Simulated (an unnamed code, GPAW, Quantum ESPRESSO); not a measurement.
# Bands by layer and vacuum level of monolayer H-TaSe2, part 5 of 9

Aim: the bands that angle-resolved photoemission would see on monolayer H-TaSe2, and the vacuum level. The plain 1×1 cell leaves out the charge-density wave that the real sheet forms. Spin–orbit coupling is left out of the bands unless a step names it.

From the literature, measured:
- Band energy, second non-dispersive CDW state, below Fermi level: 0.9 eV (ARPES; MBE monolayer on bilayer graphene; Weak non-dispersive feature seen near graphene K point, overlapping graphene pi bands; charge-density-wave phase on a substrate.). “Controlling structure and interfacial interaction of monolayer TaSe2 on bilayer graphene”, 2024, arxiv:2407.19207.
- Band energy, upper non-dispersive band, below Fermi level: 0.3 eV (ARPES; MBE-grown monolayer on bilayer graphene; 10 K; Weak non-dispersive state, seen in the graphene K-point spectrum and overlapping graphene pi bands; charge density wave phase). “Controlling structure and interfacial interaction of monolayer TaSe2 on bilayer graphene”, 2024, pmc:11018566.

unnamed code, Quantum ESPRESSO 7.5 and GPAW 26.7.0; DFT, LDA, plane-wave PAW, default files, scalar-relativistic (the session's first sound run).

So far, work function, upper face (eV): step 3 (relaxing the atoms) 5.60; step 4 (layer-resolved bands, DOS and potential) 5.60.

## Step 6: Quantum ESPRESSO: planar potential

Level of this step: DFT, LDA, plane waves, ultrasoft GBRV pseudopotentials, scalar-relativistic (Quantum ESPRESSO).

pp.x writes the bare plus Hartree potential and average.x takes its planar mean, whose flat part in the vacuum is the vacuum level.

pp.in

```
&inputpp
  prefix = 'pes'
  outdir = './tmp'
  filplot = 'v.dat'
  plot_num = 11
/
```

average.in

```
1
v.dat
1.0
400
3
3.779
```

Started as:

```console
$ OMP_NUM_THREADS=1 pp.x -in pp.in > pp.out
$ OMP_NUM_THREADS=1 average.x < average.in > average.out
```

Output:

```text
[banner, memory and clock lines left out]
Program POST-PROC v.7.5 starts

          URL

     ./tmp/pes.save/

     IMPORTANT: XC functional enforced from input :
     Exchange-correlation= PZ
                           (   1   1   0   0   0   0   0)
     Any further DFT definition will be discarded
     Please, verify this is what you really want

     G-vector sticks info

     negative rho (up, down):  4.706E-02 4.706E-02

     Calling punch_plot, plot_num =  11
     Writing data to file  v.dat
     Message from routine chdens:
     namelist plot not found or invalid, exiting
```

This step gave:

```
work function, upper face : 5.606 eV
work function, lower face : 5.606 eV
```

From the Fermi level. Table of planar mean, electrostatic potential by z:

z (Å), planar mean, electrostatic potential (eV) and a bar from the least value:
```
      0.0        5.6 ##############################
      0.5        5.6 ##############################
      1.0        5.6 ##############################
      1.5        5.6 ##############################
      2.0        5.6 ##############################
      2.5        5.6 ##############################
      3.0        5.6 ##############################
      3.5        5.6 ##############################
      4.0        5.6 ##############################
      4.5        5.6 ##############################
      5.0        5.6 ##############################
      5.5        5.5 ##############################
      6.0        5.1 #############################
      6.5        3.1 ##########################
      7.0       -5.5 ##############
      7.5      -15.4 
      8.0       -8.2 ##########
      8.5       -5.2 ###############
      9.0       -6.1 #############
      9.5       -6.0 #############
     10.0       -4.9 ###############
     10.5      -11.7 #####
     11.0      -13.8 ##
     11.5       -1.3 ####################
     12.0        4.1 ############################
     12.5        5.3 ##############################
     13.0        5.5 ##############################
     13.5        5.6 ##############################
     14.0        5.6 ##############################
     14.5        5.6 ##############################
     15.0        5.6 ##############################
     15.5        5.6 ##############################
     16.0        5.6 ##############################
     16.5        5.6 ##############################
     17.0        5.6 ##############################
     17.5        5.6 ##############################
     18.0        5.6 ##############################
```

## Step 7: Projected DOS and spectra

projwfc.x splits the states by atom and shell, which the spectra need, since each shell has its own cross section.

projwfc.in

```
&projwfc
  prefix = 'pes'
  outdir = './tmp'
  filpdos = 'pes'
  ngauss = 0
  degauss = 0.01102
  DeltaE = 0.05
  Emin = -30.24
  Emax = 11.76
/
```

Started as:

```console
$ OMP_NUM_THREADS=1 mpirun -n 8 projwfc.x -in projwfc.in > projwfc.out
```

Output:

```text
[banner, memory and clock lines left out]
Program PROJWFC v.7.5 starts

          URL

     ./tmp/pes.save/

     IMPORTANT: XC functional enforced from input :
     Exchange-correlation= PZ
                           (   1   1   0   0   0   0   0)
     Any further DFT definition will be discarded
     Please, verify this is what you really want

     negative rho (up, down):  4.706E-02 4.706E-02

     Gaussian broadening (read from input): ngauss,degauss=   0    0.011020

     Calling projwave ....
     one sub-group per band group will be used

     linear algebra parallelized on   4 procs

  Problem Sizes
  natomwfc =           21
  nx       =           11
  nbnd     =           21
  nkstot   =           38
  npwx     =          671
  nkb      =           61

     Atomic states used for projection
     (read from pseudopotential files):

     state #   1: atom   1 (Se ), wfc  1 (l=0 m= 1)
     state #   2: atom   1 (Se ), wfc  2 (l=1 m= 1)
     state #   3: atom   1 (Se ), wfc  2 (l=1 m= 2)
     state #   4: atom   1 (Se ), wfc  2 (l=1 m= 3)
     state #   5: atom   2 (Ta ), wfc  1 (l=0 m= 1)
     state #   6: atom   2 (Ta ), wfc  2 (l=1 m= 1)
     state #   7: atom   2 (Ta ), wfc  2 (l=1 m= 2)
     state #   8: atom   2 (Ta ), wfc  2 (l=1 m= 3)
     state #   9: atom   2 (Ta ), wfc  3 (l=2 m= 1)
     state #  10: atom   2 (Ta ), wfc  3 (l=2 m= 2)
     state #  11: atom   2 (Ta ), wfc  3 (l=2 m= 3)
     state #  12: atom   2 (Ta ), wfc  3 (l=2 m= 4)
     state #  13: atom   2 (Ta ), wfc  3 (l=2 m= 5)
     state #  14: atom   2 (Ta ), wfc  4 (l=0 m= 1)
     state #  15: atom   2 (Ta ), wfc  5 (l=1 m= 1)
     state #  16: atom   2 (Ta ), wfc  5 (l=1 m= 2)
     state #  17: atom   2 (Ta ), wfc  5 (l=1 m= 3)
     state #  18: atom   3 (Se ), wfc  1 (l=0 m= 1)
     state #  19: atom   3 (Se ), wfc  2 (l=1 m= 1)
     state #  20: atom   3 (Se ), wfc  2 (l=1 m= 2)
     state #  21: atom   3 (Se ), wfc  2 (l=1 m= 3)

 k =   0.0000000000  0.0000000000  0.0000000000
==== e(   1) =   -68.07803 eV ====
     psi = 0.973*[#   5]+0.008*[#   2]+0.008*[#  19]+0.006*[#  14]+0.003*[#   9]
          +0.001*[#   1]+0.001*[#  18]
    |psi|^2 = 1.000
==== e(   2) =   -34.61155 eV ====
     psi = 0.977*[#   6]+0.008*[#  15]+0.004*[#   2]+0.004*[#  19]+0.003*[#   1]
          +0.003*[#  18]
    |psi|^2 = 1.000
==== e(   3) =   -34.48126 eV ====
     psi = 0.489*[#   7]+0.489*[#   8]+0.009*[#  16]+0.009*[#  17]
    |psi|^2 = 1.000
==== e(   4) =   -34.48126 eV ====
     psi = 0.489*[#   7]+0.489*[#   8]+0.009*[#  16]+0.009*[#  17]
    |psi|^2 = 1.000
==== e(   5) =   -14.58120 eV ====
     psi = 0.374*[#  14]+0.300*[#   1]+0.300*[#  18]+0.010*[#   5]+0.007*[#   2]
          +0.007*[#  19]+0.001*[#   9]
    |psi|^2 = 0.999
==== e(   6) =   -13.27657 eV ====
     psi = 0.401*[#  15]+0.291*[#   1]+0.291*[#  18]+0.015*[#   6]
    |psi|^2 = 0.999
==== e(   7) =    -5.93352 eV ====
     psi = 0.274*[#   9]+0.267*[#   2]+0.267*[#  19]+0.067*[#  14]+0.049*[#   1]
          +0.049*[#  18]+0.016*[#   5]
    |psi|^2 = 0.989
==== e(   8) =    -2.11097 eV ====
     psi = 0.311*[#  12]+0.311*[#  13]+0.092*[#   3]+0.092*[#   4]+0.092*[#  20]
          +0.092*[#  21]+0.002*[#  16]+0.002*[#  17]
    |psi|^2 = 0.994
==== e(   9) =    -2.11097 eV ====
     psi = 0.311*[#  12]+0.311*[#  13]+0.092*[#   3]+0.092*[#   4]+0.092*[#  20]
          +0.092*[#  21]+0.002*[#  16]+0.002*[#  17]
    |psi|^2 = 0.994
==== e(  10) =    -1.95471 eV ====
     psi = 0.489*[#   2]+0.489*[#  19]+0.008*[#  15]+0.007*[#   6]
    |psi|^2 = 0.994
==== e(  11) =    -0.94276 eV ====
     psi = 0.240*[#  10]+0.240*[#  11]+0.128*[#   3]+0.128*[#   4]+0.128*[#  20]
          +0.128*[#  21]
    |psi|^2 = 0.992
==== e(  12) =    -0.94276 eV ====
     psi = 0.240*[#  10]+0.240*[#  11]+0.128*[#   3]+0.128*[#   4]+0.128*[#  20]
          +0.128*[#  21]
    |psi|^2 = 0.992
==== e(  13) =     0.33431 eV ====
     psi = 0.645*[#   9]+0.151*[#   2]+0.151*[#  19]+0.006*[#   1]+0.006*[#  18]

    |psi|^2 = 0.960
==== e(  14) =     3.26618 eV ====
     psi = 0.248*[#  10]+0.248*[#  11]+0.118*[#   3]+0.118*[#   4]+0.118*[#  20]
          +0.118*[#  21]
    |psi|^2 = 0.968
==== e(  15) =     3.26618 eV ====
     psi = 0.248*[#  10]+0.248*[#  11]+0.118*[#   3]+0.118*[#   4]+0.118*[#  20]
          +0.118*[#  21]
    |psi|^2 = 0.968
==== e(  16) =     3.38755 eV ====
     psi = 0.182*[#  12]+0.182*[#  13]+0.150*[#   3]+0.150*[#   4]+0.150*[#  20]
          +0.150*[#  21]+0.012*[#  16]+0.012*[#  17]
    |psi|^2 = 0.989
[...]
psi = 0.182*[#  12]+0.182*[#  13]+0.150*[#   3]+0.150*[#   4]+0.150*[#  20]
          +0.150*[#  21]+0.012*[#  16]+0.012*[#  17]
[...]
psi = 0.397*[#  14]+0.105*[#   1]+0.105*[#  18]+0.041*[#   2]+0.041*[#  19]
          +0.038*[#   9]
[...]
psi = 0.088*[#  14]+0.020*[#   1]+0.020*[#  18]+0.011*[#   2]+0.011*[#  19]

[...]
psi = 0.079*[#  15]+0.026*[#   1]+0.025*[#  18]
[...]
psi = 0.014*[#  14]+0.013*[#   9]+0.002*[#   1]+0.002*[#   2]+0.002*[#  18]
          +0.002*[#  19]
[...]
k =   0.0000000000  0.0962250449  0.0000000000
[...]
+0.002*[#   9]+0.002*[#  14]
[...]
+0.003*[#  18]
[...]
psi = 0.489*[#   7]+0.489*[#   8]+0.009*[#  16]+0.009*[#  17]
[...]
+0.011*[#   5]+0.006*[#   2]+0.006*[#  19]+0.001*[#   9]+0.001*[#   3]
          +0.001*[#   4]+0.001*[#  20]+0.001*[#  21]
[...]
+0.005*[#  11]
[...]
+0.049*[#  18]+0.015*[#   5]+0.001*[#  16]+0.001*[#  17]
[...]
+0.096*[#  21]+0.023*[#  14]+0.008*[#   1]+0.008*[#  18]+0.002*[#  16]
          +0.002*[#  17]+0.002*[#   9]
[...]
+0.021*[#   4]+0.021*[#  20]+0.021*[#  21]+0.016*[#  15]+0.004*[#   6]

[...]
+0.097*[#  21]+0.005*[#  16]+0.005*[#  17]
[...]
+0.128*[#  21]
[...]
+0.121*[#  21]+0.109*[#   2]+0.109*[#  19]+0.004*[#  15]+0.003*[#   6]
          +0.001*[#   1]+0.001*[#  18]
[...]
+0.007*[#   1]+0.007*[#  18]+0.006*[#  16]+0.006*[#  17]+0.002*[#   3]
          +0.002*[#   4]+0.002*[#  20]+0.002*[#  21]
[...]
+0.116*[#  21]+0.033*[#  14]+0.020*[#   2]+0.020*[#  19]+0.016*[#   1]
          +0.016*[#  18]+0.006*[#   9]
[...]
+0.088*[#  21]+0.026*[#   1]+0.026*[#  18]+0.019*[#  15]+0.004*[#   2]
          +0.004*[#  19]
[...]
+0.013*[#  20]+0.013*[#  21]+0.001*[#  12]+0.001*[#  13]
[...]
+0.004*[#   4]+0.004*[#  20]+0.004*[#  21]
[...]
k =   0.0000000000  0.2886751346  0.0000000000
[...]
+0.001*[#   9]+0.001*[#   1]+0.001*[#  18]
[...]
+0.002*[#   4]+0.002*[#  19]+0.002*[#  20]+0.002*[#  21]
[...]
+0.001*[#   4]+0.001*[#  20]+0.001*[#  21]
[...]
+0.003*[#   7]+0.003*[#   8]
[...]
+0.002*[#   7]+0.002*[#   8]
[...]
+0.002*[#   7]+0.002*[#   8]
[...]
+0.007*[#  10]+0.007*[#  11]
[...]
+0.143*[#  21]+0.023*[#  16]+0.023*[#  17]
[...]
+0.015*[#  17]+0.011*[#  14]+0.008*[#   1]+0.008*[#  18]
[...]
+0.008*[#  18]+0.007*[#  14]+0.006*[#  16]+0.006*[#  17]
[...]
+0.093*[#  21]+0.004*[#  16]+0.004*[#  17]
[...]
k =   0.0000000000  0.3849001794  0.0000000000
[...]
+0.001*[#  12]+0.001*[#  13]
[...]
+0.002*[#   1]+0.002*[#  18]+0.001*[#   2]+0.001*[#  19]
[...]
+0.002*[#   4]+0.002*[#  20]+0.002*[#  21]
[...]
+0.006*[#  16]+0.006*[#  17]+0.004*[#   1]+0.004*[#  18]
[...]
k =   0.0000000000  0.4811252243  0.0000000000
[...]
+0.006*[#  16]+0.006*[#  17]+0.003*[#   1]+0.003*[#  18]
[...]
k =   0.0000000000 -0.5773502691  0.0000000000
[...]
k =   0.0833333333  0.1443375673  0.0000000000
[...]
psi = 0.489*[#   7]+0.489*[#   8]+0.009*[#  16]+0.009*[#  17]
[...]
+0.008*[#  21]+0.008*[#   1]+0.008*[#  18]+0.004*[#  14]
[...]
+0.016*[#  18]+0.010*[#  14]+0.001*[#  16]+0.001*[#  17]
[...]
+0.007*[#   2]+0.007*[#  19]+0.004*[#  12]+0.004*[#  13]
[...]
k =   0.0833333333  0.2405626121  0.0000000000
[...]
k =   0.0833333333  0.3367876570  0.0000000000
[...]
k =   0.0833333333  0.4330127018  0.0000000000
[...]
k =   0.0833333333  0.5292377467  0.0000000000
[...]
k =   0.1666666667  0.2886751346  0.0000000000
[...]
k =   0.1666666667  0.3849001794  0.0000000000
[...]
k =   0.1666666667  0.4811252243  0.0000000000
[...]
k =   0.1666666667  0.5773502691  0.0000000000
[...]
k =   0.2500000000  0.4330127018  0.0000000000
[...]
k =   0.2500000000  0.5292377467  0.0000000000
[...]
k =   0.3333333333  0.5773502691  0.0000000000
[...]
psi = 0.409*[#   1]+0.409*[#  18]+0.091*[#  10]+0.091*[#  11]
[...]
psi = 0.003*[#  15]
[...]
k =   0.0000000000  0.0000000000  0.0000000000
[...]
psi = 0.489*[#   7]+0.489*[#   8]+0.009*[#  16]+0.009*[#  17]
[...]
psi = 0.489*[#   7]+0.489*[#   8]+0.009*[#  16]+0.009*[#  17]
[...]
psi = 0.401*[#  15]+0.291*[#   1]+0.291*[#  18]+0.015*[#   6]
[...]
psi = 0.489*[#   2]+0.489*[#  19]+0.008*[#  15]+0.007*[#   6]
[...]
psi = 0.079*[#  15]+0.026*[#   1]+0.026*[#  18]
[...]
k =   0.0000000000  0.0962250449  0.0000000000
[...]
psi = 0.489*[#   7]+0.489*[#   8]+0.009*[#  16]+0.009*[#  17]
[...]
k =   0.0000000000  0.1924500897  0.0000000000
[...]
psi = 0.489*[#   7]+0.489*[#   8]+0.009*[#  16]+0.009*[#  17]
[...]
+0.114*[#  21]+0.013*[#  16]+0.013*[#  17]
[...]
+0.008*[#   1]+0.008*[#  18]
[...]
+0.011*[#  17]+0.009*[#   1]+0.009*[#  18]+0.006*[#  14]
[...]
+0.014*[#  18]+0.011*[#  14]+0.002*[#  16]+0.002*[#  17]
[...]
+0.027*[#  19]
[...]
+0.124*[#  21]+0.009*[#  16]+0.009*[#  17]
[...]
+0.118*[#  21]
[...]
+0.006*[#   2]+0.006*[#  19]+0.003*[#  12]+0.003*[#  13]
[...]
+0.002*[#  19]
[...]
+0.013*[#  20]+0.013*[#  21]+0.001*[#  12]+0.001*[#  13]
[...]
+0.004*[#   4]+0.004*[#  20]+0.004*[#  21]
[...]
k =   0.0000000000  0.2886751346  0.0000000000
[...]
+0.001*[#   9]+0.001*[#   1]+0.001*[#  18]
[...]
+0.002*[#   4]+0.002*[#  19]+0.002*[#  20]+0.002*[#  21]
[...]
+0.001*[#   4]+0.001*[#  20]+0.001*[#  21]
[...]
+0.003*[#   7]+0.003*[#   8]
[...]
+0.002*[#   7]+0.002*[#   8]
[...]
+0.002*[#   7]+0.002*[#   8]
[...]
+0.007*[#  18]
[...]
+0.131*[#  21]
[...]
+0.007*[#  10]+0.007*[#  11]
[...]
+0.143*[#  21]+0.023*[#  16]+0.023*[#  17]
[...]
+0.015*[#  17]+0.011*[#  14]+0.008*[#   1]+0.008*[#  18]
[...]
+0.008*[#  18]+0.007*[#  14]+0.006*[#  16]+0.006*[#  17]
[...]
+0.093*[#  21]+0.004*[#  16]+0.004*[#  17]
[...]
+0.022*[#  21]
[...]
+0.118*[#  21]
[...]
+0.003*[#  21]
[...]
k =   0.0000000000  0.3849001794  0.0000000000
[...]
psi = 0.941*[#   5]+0.019*[#  16]+0.019*[#  17]+0.007*[#  14]+0.002*[#   2]
[...]
+0.001*[#  12]+0.001*[#  13]
    |psi|^2 = 1.000
==== e(   2) =   -34.69189 eV ====
     psi = 0.488*[#   7]+0.488*[#   8]+0.005*[#   2]+0.005*[#  19]+0.003*[#  14]
          +0.002*[#  16]+0.002*[#  17]+0.002*[#   1]+0.002*[#  18]+0.001*[#   9]

    |psi|^2 = 1.000
==== e(   3) =   -34.56779 eV ====
     psi = 0.980*[#   6]+0.003*[#   3]+0.003*[#   4]+0.003*[#  20]+0.003*[#  21]
          +0.002*[#   1]+0.002*[#  18]+0.001*[#   2]+0.001*[#  19]
    |psi|^2 = 1.000
==== e(   4) =   -34.53043 eV ====
     psi = 0.489*[#   7]+0.489*[#   8]+0.008*[#  16]+0.008*[#  17]+0.002*[#   3]
          +0.002*[#   4]+0.002*[#  20]+0.002*[#  21]
    |psi|^2 = 1.000
==== e(   5) =   -13.30874 eV ====
     psi = 0.304*[#   1]+0.304*[#  18]+0.117*[#  16]+0.117*[#  17]+0.078*[#  14]
          +0.020*[#  12]+0.020*[#  13]+0.008*[#   5]+0.005*[#   7]+0.005*[#   8]
          +0.004*[#   2]+0.004*[#   9]+0.004*[#  19]+0.003*[#   3]+0.003*[#   4]
          +0.003*[#  20]+0.003*[#  21]
    |psi|^2 = 0.999
==== e(   6) =   -12.74008 eV ====
     psi = 0.364*[#   1]+0.364*[#  18]+0.131*[#  15]+0.064*[#  10]+0.064*[#  11]
          +0.004*[#   6]+0.002*[#   3]+0.002*[#   4]+0.002*[#  20]+0.002*[#  21]

    |psi|^2 = 0.999
==== e(   7) =    -5.25668 eV ====
     psi = 0.132*[#  12]+0.132*[#  13]+0.111*[#   3]+0.111*[#   4]+0.111*[#  20]
          +0.111*[#  21]+0.092*[#  14]+0.045*[#   2]+0.045*[#  19]+0.027*[#   9]
          +0.023*[#   1]+0.023*[#  18]+0.013*[#  16]+0.013*[#  17]+0.004*[#   5]

    |psi|^2 = 0.993
==== e(   8) =    -4.21869 eV ====
     psi = 0.251*[#   2]+0.251*[#  19]+0.141*[#   9]+0.049*[#   1]+0.049*[#  18]
          +0.045*[#  14]+0.030*[#   3]+0.030*[#   4]+0.030*[#  20]+0.030*[#  21]
          +0.027*[#  16]+0.027*[#  17]+0.008*[#  12]+0.008*[#  13]+0.006*[#   7]
          +0.006*[#   8]+0.005*[#   5]
    |psi|^2 = 0.991
==== e(   9) =    -4.08203 eV ====
     psi =
```

This step gave:

- share of occupied states in no projected shell: 0.0057 of the occupied states in the window

(Part 5 of 9 ends here.)

[Logs are printed without paths, hosts, clocks, repeated set-up lines and the standing remarks that a program may print on its own settings, such as how far it seeks lower states.]

[Hosts, paths, dates, database ids (printed as entryN), source tags and the programs' standing remarks are cut or masked in the printed files.]

[Maps of the electrostatic potential energy from the unnamed code leave out the sawtooth potential of an applied field or a dipole correction, so their vacuum need not be flat; work functions include it.]
